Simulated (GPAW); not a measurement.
# Magnetic state of FeI2 from several starts

Aim: find out whether FeI2 carries moments, and which collinear order costs least.

Method: PBE with U = 4.5 eV on Fe d; plane waves with GPAW's PAW setups, scalar-relativistic, in GPAW 26.7.0.

The database entry behind the starting cell has ideal inner coordinates that were not refined, so it need not match the best structure at ambient conditions.

## (1) Starting point

It takes space group P-3m1 (No. 164, trigonal). The conventional cell has a = 4.040 Å, b = 4.040 Å, c = 6.750 Å, α = 90.00°, β = 90.00°, γ = 120.00°. Fe has 6 I at 2.88 Å nearest. I has 3 Fe at 2.88 Å nearest. Farther neighbours and most contacts between anions are not listed.

As a file:

```cif
data_structure
_symmetry_space_group_name_H-M 'P 1'
_symmetry_Int_Tables_number 1
_cell_length_a 4.0400
_cell_length_b 4.0400
_cell_length_c 6.7500
_cell_angle_alpha 90.000
_cell_angle_beta 90.000
_cell_angle_gamma 120.000
_cell_volume 95.41
loop_
_atom_site_label
_atom_site_type_symbol
_atom_site_fract_x
_atom_site_fract_y
_atom_site_fract_z
_atom_site_occupancy
Fe1 Fe 0.00000 0.00000 0.00000 1
I2 I 0.33333 0.66667 0.25000 1
I3 I 0.66667 0.33333 0.75000 1
```

## (2) Order 1, typed as ferro +

Parallel moments need no larger cell; this start tests for a ferromagnetic state only. A Hubbard term is added for the open shell, at a value in common use.

Input file order1.py:

```python
import json
import numpy as np
from ase import Atoms
from ase.parallel import paropen, parprint
from gpaw import GPAW

atoms = Atoms(['Fe', 'I', 'I'],
    cell=[[4.04, 0.0, 0.0],
         [-2.02, 3.49874263, 0.0],
         [0.0, 0.0, 6.75]],
    scaled_positions=[[0.0, 0.0, 0.0],
         [0.33333333, 0.66666667, 0.25],
         [0.66666667, 0.33333333, 0.75]],
    pbc=True,
    magmoms=[4.0, 0.0, 0.0])
atoms.calc = GPAW(mode={'name': 'pw', 'ecut': 550},
    xc='PBE',
    kpts={'size': (6, 6, 6), 'gamma': True},
    occupations={'name': 'fermi-dirac', 'width': 0.05},
    convergence={'density': 1e-05, 'energy': 1e-05},
    maxiter=200,
    setups={'Fe': ':d,4.5'},
    symmetry={'tolerance': 1e-4},
    txt='order1.txt')
e = atoms.get_potential_energy(force_consistent=True)
res = {'free_energy': e, 'energy_sigma0': atoms.get_potential_energy(), 'fermi_energy': atoms.calc.get_fermi_level()}
res['moments'] = atoms.get_magnetic_moments().tolist()
res['total'] = atoms.get_magnetic_moment()
parprint('site moments (muB):', np.round(res['moments'], 3))
parprint(f"total moment: {res['total']:.3f} muB")
parprint(f'free energy: {e:.6f} eV')
atoms.calc.write('order1.gpw')
with paropen('results.json', 'w') as f:
    json.dump(res, f)
```

The run is started by

```bash
OMP_NUM_THREADS=1 mpirun -n 4 gpaw python order1.py > order1.log
```

Numbers of over 12 decimals in the logs are rounded to 6 here.

What it wrote:

```text
site moments (muB): [3.641 0.081 0.081]
total moment: 4.000 muB
free energy: -10.411356 eV

--- order1.txt ---
Input parameters:
  mode=PW(ecut=550),
  convergence={'density': 1e-05, 'energy': 1e-05},
  kpts=MonkhorstPack(size=(6, 6, 6), gamma=True),
  maxiter=200,
  occupations=Occupations(name='fermi-dirac', width=0.05),
  setups={'Fe': ':d,4.5'},
  symmetry=Symmetry(tolerance=0.0001),
  xc=XC(name='PBE')

Diagonalizing LCAO Hamiltonian
Converting LCAO to pw mode

             I

         I

       Fe

Atoms  # Å, Bohr magnetons
|   | symbol |         x |        y |        z |    initial magnetic moments |
|---|--------|-----------|----------|----------|-----------------------------|
| 0 |     Fe |  0.000000 | 0.000000 | 0.000000 | ( 0.0000,  0.0000,  4.0000) |
| 1 |      I | -0.000000 | 2.332495 | 1.687500 | ( 0.0000,  0.0000,  0.0000) |
| 2 |      I |  2.020000 | 1.166248 | 5.062500 | ( 0.0000,  0.0000,  0.0000) |

Unit cell  # Å
| periodic |         x |        y |        z |  lengths |     angles |
|----------|-----------|----------|----------|----------|------------|
|      yes |  4.040000 | 0.000000 | 0.000000 | 4.040000 |  90.000000 |
|      yes | -2.020000 | 3.498743 | 0.000000 | 4.040000 |  90.000000 |
|      yes |  0.000000 | 0.000000 | 6.750000 | 6.750000 | 120.000000 |

Number of symmetries: 12

BZ-sampling:
  Number of BZ points: 216
  Number of IBZ points: 34

  Monkhorst-Pack size: [6, 6, 6]
  Monkhorst-Pack shift: [0.083333, 0.083333, 0.083333]

K-points  # in reciprocal-cell coordinates
|     |                                coordinates |     weight |
|-----|--------------------------------------------|------------|
|   0 | (  0.00000000,   0.00000000,   0.00000000) | 0.00462963 |
|   1 | (  0.00000000,   0.00000000,   0.16666667) | 0.00925926 |
|   2 | (  0.00000000,   0.00000000,   0.33333333) | 0.00925926 |
|   3 | (  0.00000000,   0.00000000,   0.50000000) | 0.00462963 |
|   4 | (  0.16666667,   0.00000000,  -0.33333333) | 0.02777778 |
|   5 | (  0.16666667,   0.00000000,  -0.16666667) | 0.02777778 |
|   6 | (  0.16666667,   0.00000000,   0.00000000) | 0.02777778 |
|   7 | (  0.16666667,   0.00000000,   0.16666667) | 0.02777778 |
|   8 | (  0.16666667,   0.00000000,   0.33333333) | 0.02777778 |
|   9 | (  0.16666667,   0.00000000,   0.50000000) | 0.02777778 |
| ... |                                            |            |
|  33 | (  0.50000000,   0.50000000,   0.50000000) | 0.01388889 |

Plane wave coefficients: 2822
Cutoff: 550.0 eV

Spin-components: 2 (collinear spins)
Bands:           17
Projectors:      16
Spin-degeneracy: 1
Datatype:        complex128

Parallelization:
  kpt:    4
  domain: 1
  band:   1

Density:
  Valence electrons: 22.0
  Components: 2
  Grid points: [24 24 40]
  Charge: 0.0  # |e|

Potential:
  Grid points: [24 24 40]

species:
  Fe:
    name:    Iron
    Z:       26.0
    valence: 8
    core:    18
    charge:  0.0  # [|e|]
    Hubbard: {U: 4.5,  # eV
              l: 2,
              scale: True}
    compensation charges:
      type: gauss
      rc: 0.33  # [Å]
      lmax: 2
    cutoffs:
      filter: 2.06  # [Å]
      core: 2.67  # [Å]
    projectors
    | kind |    occ | energy [eV] | rcut [Å] |
    |------|--------|-------------|----------|
    |   4s |  2.000 |      -5.291 |    1.164 |
    |   4p |  0.000 |      -1.326 |    1.058 |
    |   3d |  6.000 |      -7.505 |    1.058 |
    |    s |        |      21.920 |    1.164 |
    |    p |        |      25.885 |    1.058 |
    |    d |        |      19.706 |    1.058 |

    Using partial waves for Fe as LCAO basis

  I:
    name:    Iodine
    Z:       53.0
    valence: 7
    core:    46
    charge:  0.0  # [|e|]
    compensation charges:
      type: gauss
      rc: 0.37  # [Å]
      lmax: 2
    cutoffs:
      filter: 2.06  # [Å]
      core: 2.90  # [Å]
    projectors
    | kind |    occ | energy [eV] | rcut [Å] |
    |------|--------|-------------|----------|
    |   5s |  2.000 |     -17.382 |    1.164 |
    |   5p |  5.000 |      -7.088 |    1.164 |
    |    s |        |       9.829 |    1.164 |
    |    p |        |      20.123 |    1.164 |
    |    d |        |       0.000 |    1.164 |

    Using partial waves for I as LCAO basis

Reference energy: -421701.045933  # eV

eigensolver:
  PPCG
  Converge bands: occupied
  niter=2

density mixing:
  MSR1-Mixer
  Pratt-step length: 0.05
  Maximum mixing coefficient: 0.75
  Old densities: 10
  SVD Regularization: 0.005
  Good broyden scale: 1.0
  Trust region scale: 1.0
  Backstep threshold: 4.0
  History deletion threshold: 6.0
  Fourier metric: weight=20.0, sigma=0.015

occupation numbers:
  Fermi-Dirac:
    width: 0.0500  # eV

poisson solver:
  ecut: 4400.0  # eV

xc functional:
  name: PBE with 2 nearest neighbor stencil

convergence criteria:
- Maximum integral of absolute [dens]ity change: 1e-05 electrons / valence electron
- Maximum [total energy] change in last 3 cyles: 1e-05 eV / valence electron
- Maximum integral of absolute [eigenst]ate change: 4e-08 eV^2 / valence electron
maximum number of iterations: 200

SCF iterations
|iter     |      energy | eigst |  dens |  magmom |
|---------|-------------|-------|-------|---------|
|iter:   1|       0s |  -10.232953 | -0.03 |       |  +4.0025|
|iter:   2|       1s |  -10.242325 | -1.98 | -1.09 |  +4.0023|
|iter:   3|       2s |  -10.374891 | -2.37 | -1.13 |  +4.0010|
|iter:   4|       3s |  -10.390947 | -2.74 | -1.39 |  +4.0003|
|iter:   5|       4s |  -10.407094 | -3.42 | -1.89 |  +4.0000|
|iter:   6|       5s |  -10.445215 | -3.99 | -2.01 |  +4.0000|
|iter:   7|       6s |  -10.414525 | -4.25 | -1.76 |  +4.0000|
|iter:   8|       8s |  -10.398149 | -4.20 | -1.92 |  +4.0000|
|iter:   9|       9s |  -10.399194 | -4.44 | -2.36 |  +4.0000|
|iter:  10|      10s |  -10.399484 | -5.05 | -2.85 |  +4.0000|
|iter:  11|      11s |  -10.399521 | -6.05 | -3.02 |  +4.0000|
|iter:  12|      12s |  -10.399594c| -5.99 | -3.20 |  +4.0000|
|iter:  13|      13s |  -10.399646c| -6.53 | -3.65 |  +4.0000|
|iter:  14|      14s |  -10.399657c| -7.60c| -4.41 |  +4.0000|
|iter:  15|      15s |  -10.399658c| -7.86c| -5.01c|  +4.0000|

Converged in 15 steps
Energy contributions relative to reference atoms: (reference = -421701.045933)

Energy contributions:
  Kinetic:          32.719201
  Coulomb:         -28.431954
  Zero:             -0.113724
  External:          0.000000
  Xc:              -14.561482
  Entropy:          -0.023397
  Spinorbit:         0.000000
  ----------------------------
  Free energy:     -10.411356
  Extrapolated:    -10.399658

dipole moment: (-4.846011, -8.393538, -16.193355)  # |e|*Ang

Total magnetic moment: (0.000000, 0.000000, 4.000000)

Local magnetic moments
|        x |        y |        z |
|----------|----------|----------|
| 0.000000 | 0.000000 | 3.640881 |  # Fe   0
| 0.000000 | 0.000000 | 0.080963 |  # I    1
| 0.000000 | 0.000000 | 0.080963 |  # I    2

Fermi level: 5.050
Eigenvalues  # (at kpt = [0.000, 0.000, 0.000])
| band index |      eig [eV] | occ [0-1] |      eig [eV] | occ [0-1] |
|------------|---------------|-----------|---------------|-----------|
|          0 |        -8.976 |     1.000 |        -8.880 |     1.000 |
|        ... |               |           |               |           |
|          4 |        -1.701 |     1.000 |         2.598 |     1.000 |
|          5 |        -1.491 |     1.000 |         3.429 |     1.000 |
|          6 |        -1.491 |     1.000 |         3.523 |     1.000 |
|          7 |        -0.243 |     1.000 |         3.523 |     1.000 |
|          8 |         3.340 |     1.000 |         4.907 |     0.946 |
|          9 |         3.417 |     1.000 |         4.908 |     0.945 |
|         10 |         3.417 |     1.000 |         4.939 |     0.901 |
|         11 |         3.549 |     1.000 |         7.006 |     0.000 |
|         12 |         3.549 |     1.000 |         7.007 |     0.000 |
|         13 |         7.089 |     0.000 |         7.533 |     0.000 |
|         14 |         8.457 |     0.000 |         8.508 |     0.000 |
|         15 |        10.414 |     0.000 |        10.787 |     0.000 |
|         16 |        10.414 |     0.000 |        10.788 |     0.000 |

No gap
No difference between direct/indirect transitions
```

Run time: 20 s. Hardware: 4 MPI ranks of Intel Xeon Platinum 8375C at 2.90GHz (Ice Lake), shared host; peak memory 0.89 GiB; 80 s of CPU time.

Spin moment in the augmentation sphere by atom:

| atom | spin moment in the augmentation sphere (μB) |
| --- | --- |
| Fe1 | 3.64 |
| I2 | 0.08 |
| I3 | 0.08 |

This step gave:

```yaml
magnetization: 4 μB
final_state: ferromagnetic
```

After 15 cycles the largest moment stands at 3.64 μB.

(Part 1 of 2 ends here.)

[Logs and program files are shortened in this print: banners, set-up blocks, solver, clock and traceback lines can be left out without a mark of their own.]

[Logs are printed without paths, hosts, clocks, repeated set-up lines and the standing remarks that a program may print on its own settings, such as how far it seeks lower states.]

[Hosts, paths, dates, database ids (printed as entryN), source tags and the programs' standing remarks are cut or masked in the printed files.]

[Where a cell is said to come from a database of computed structures, the database is the Materials Project.]
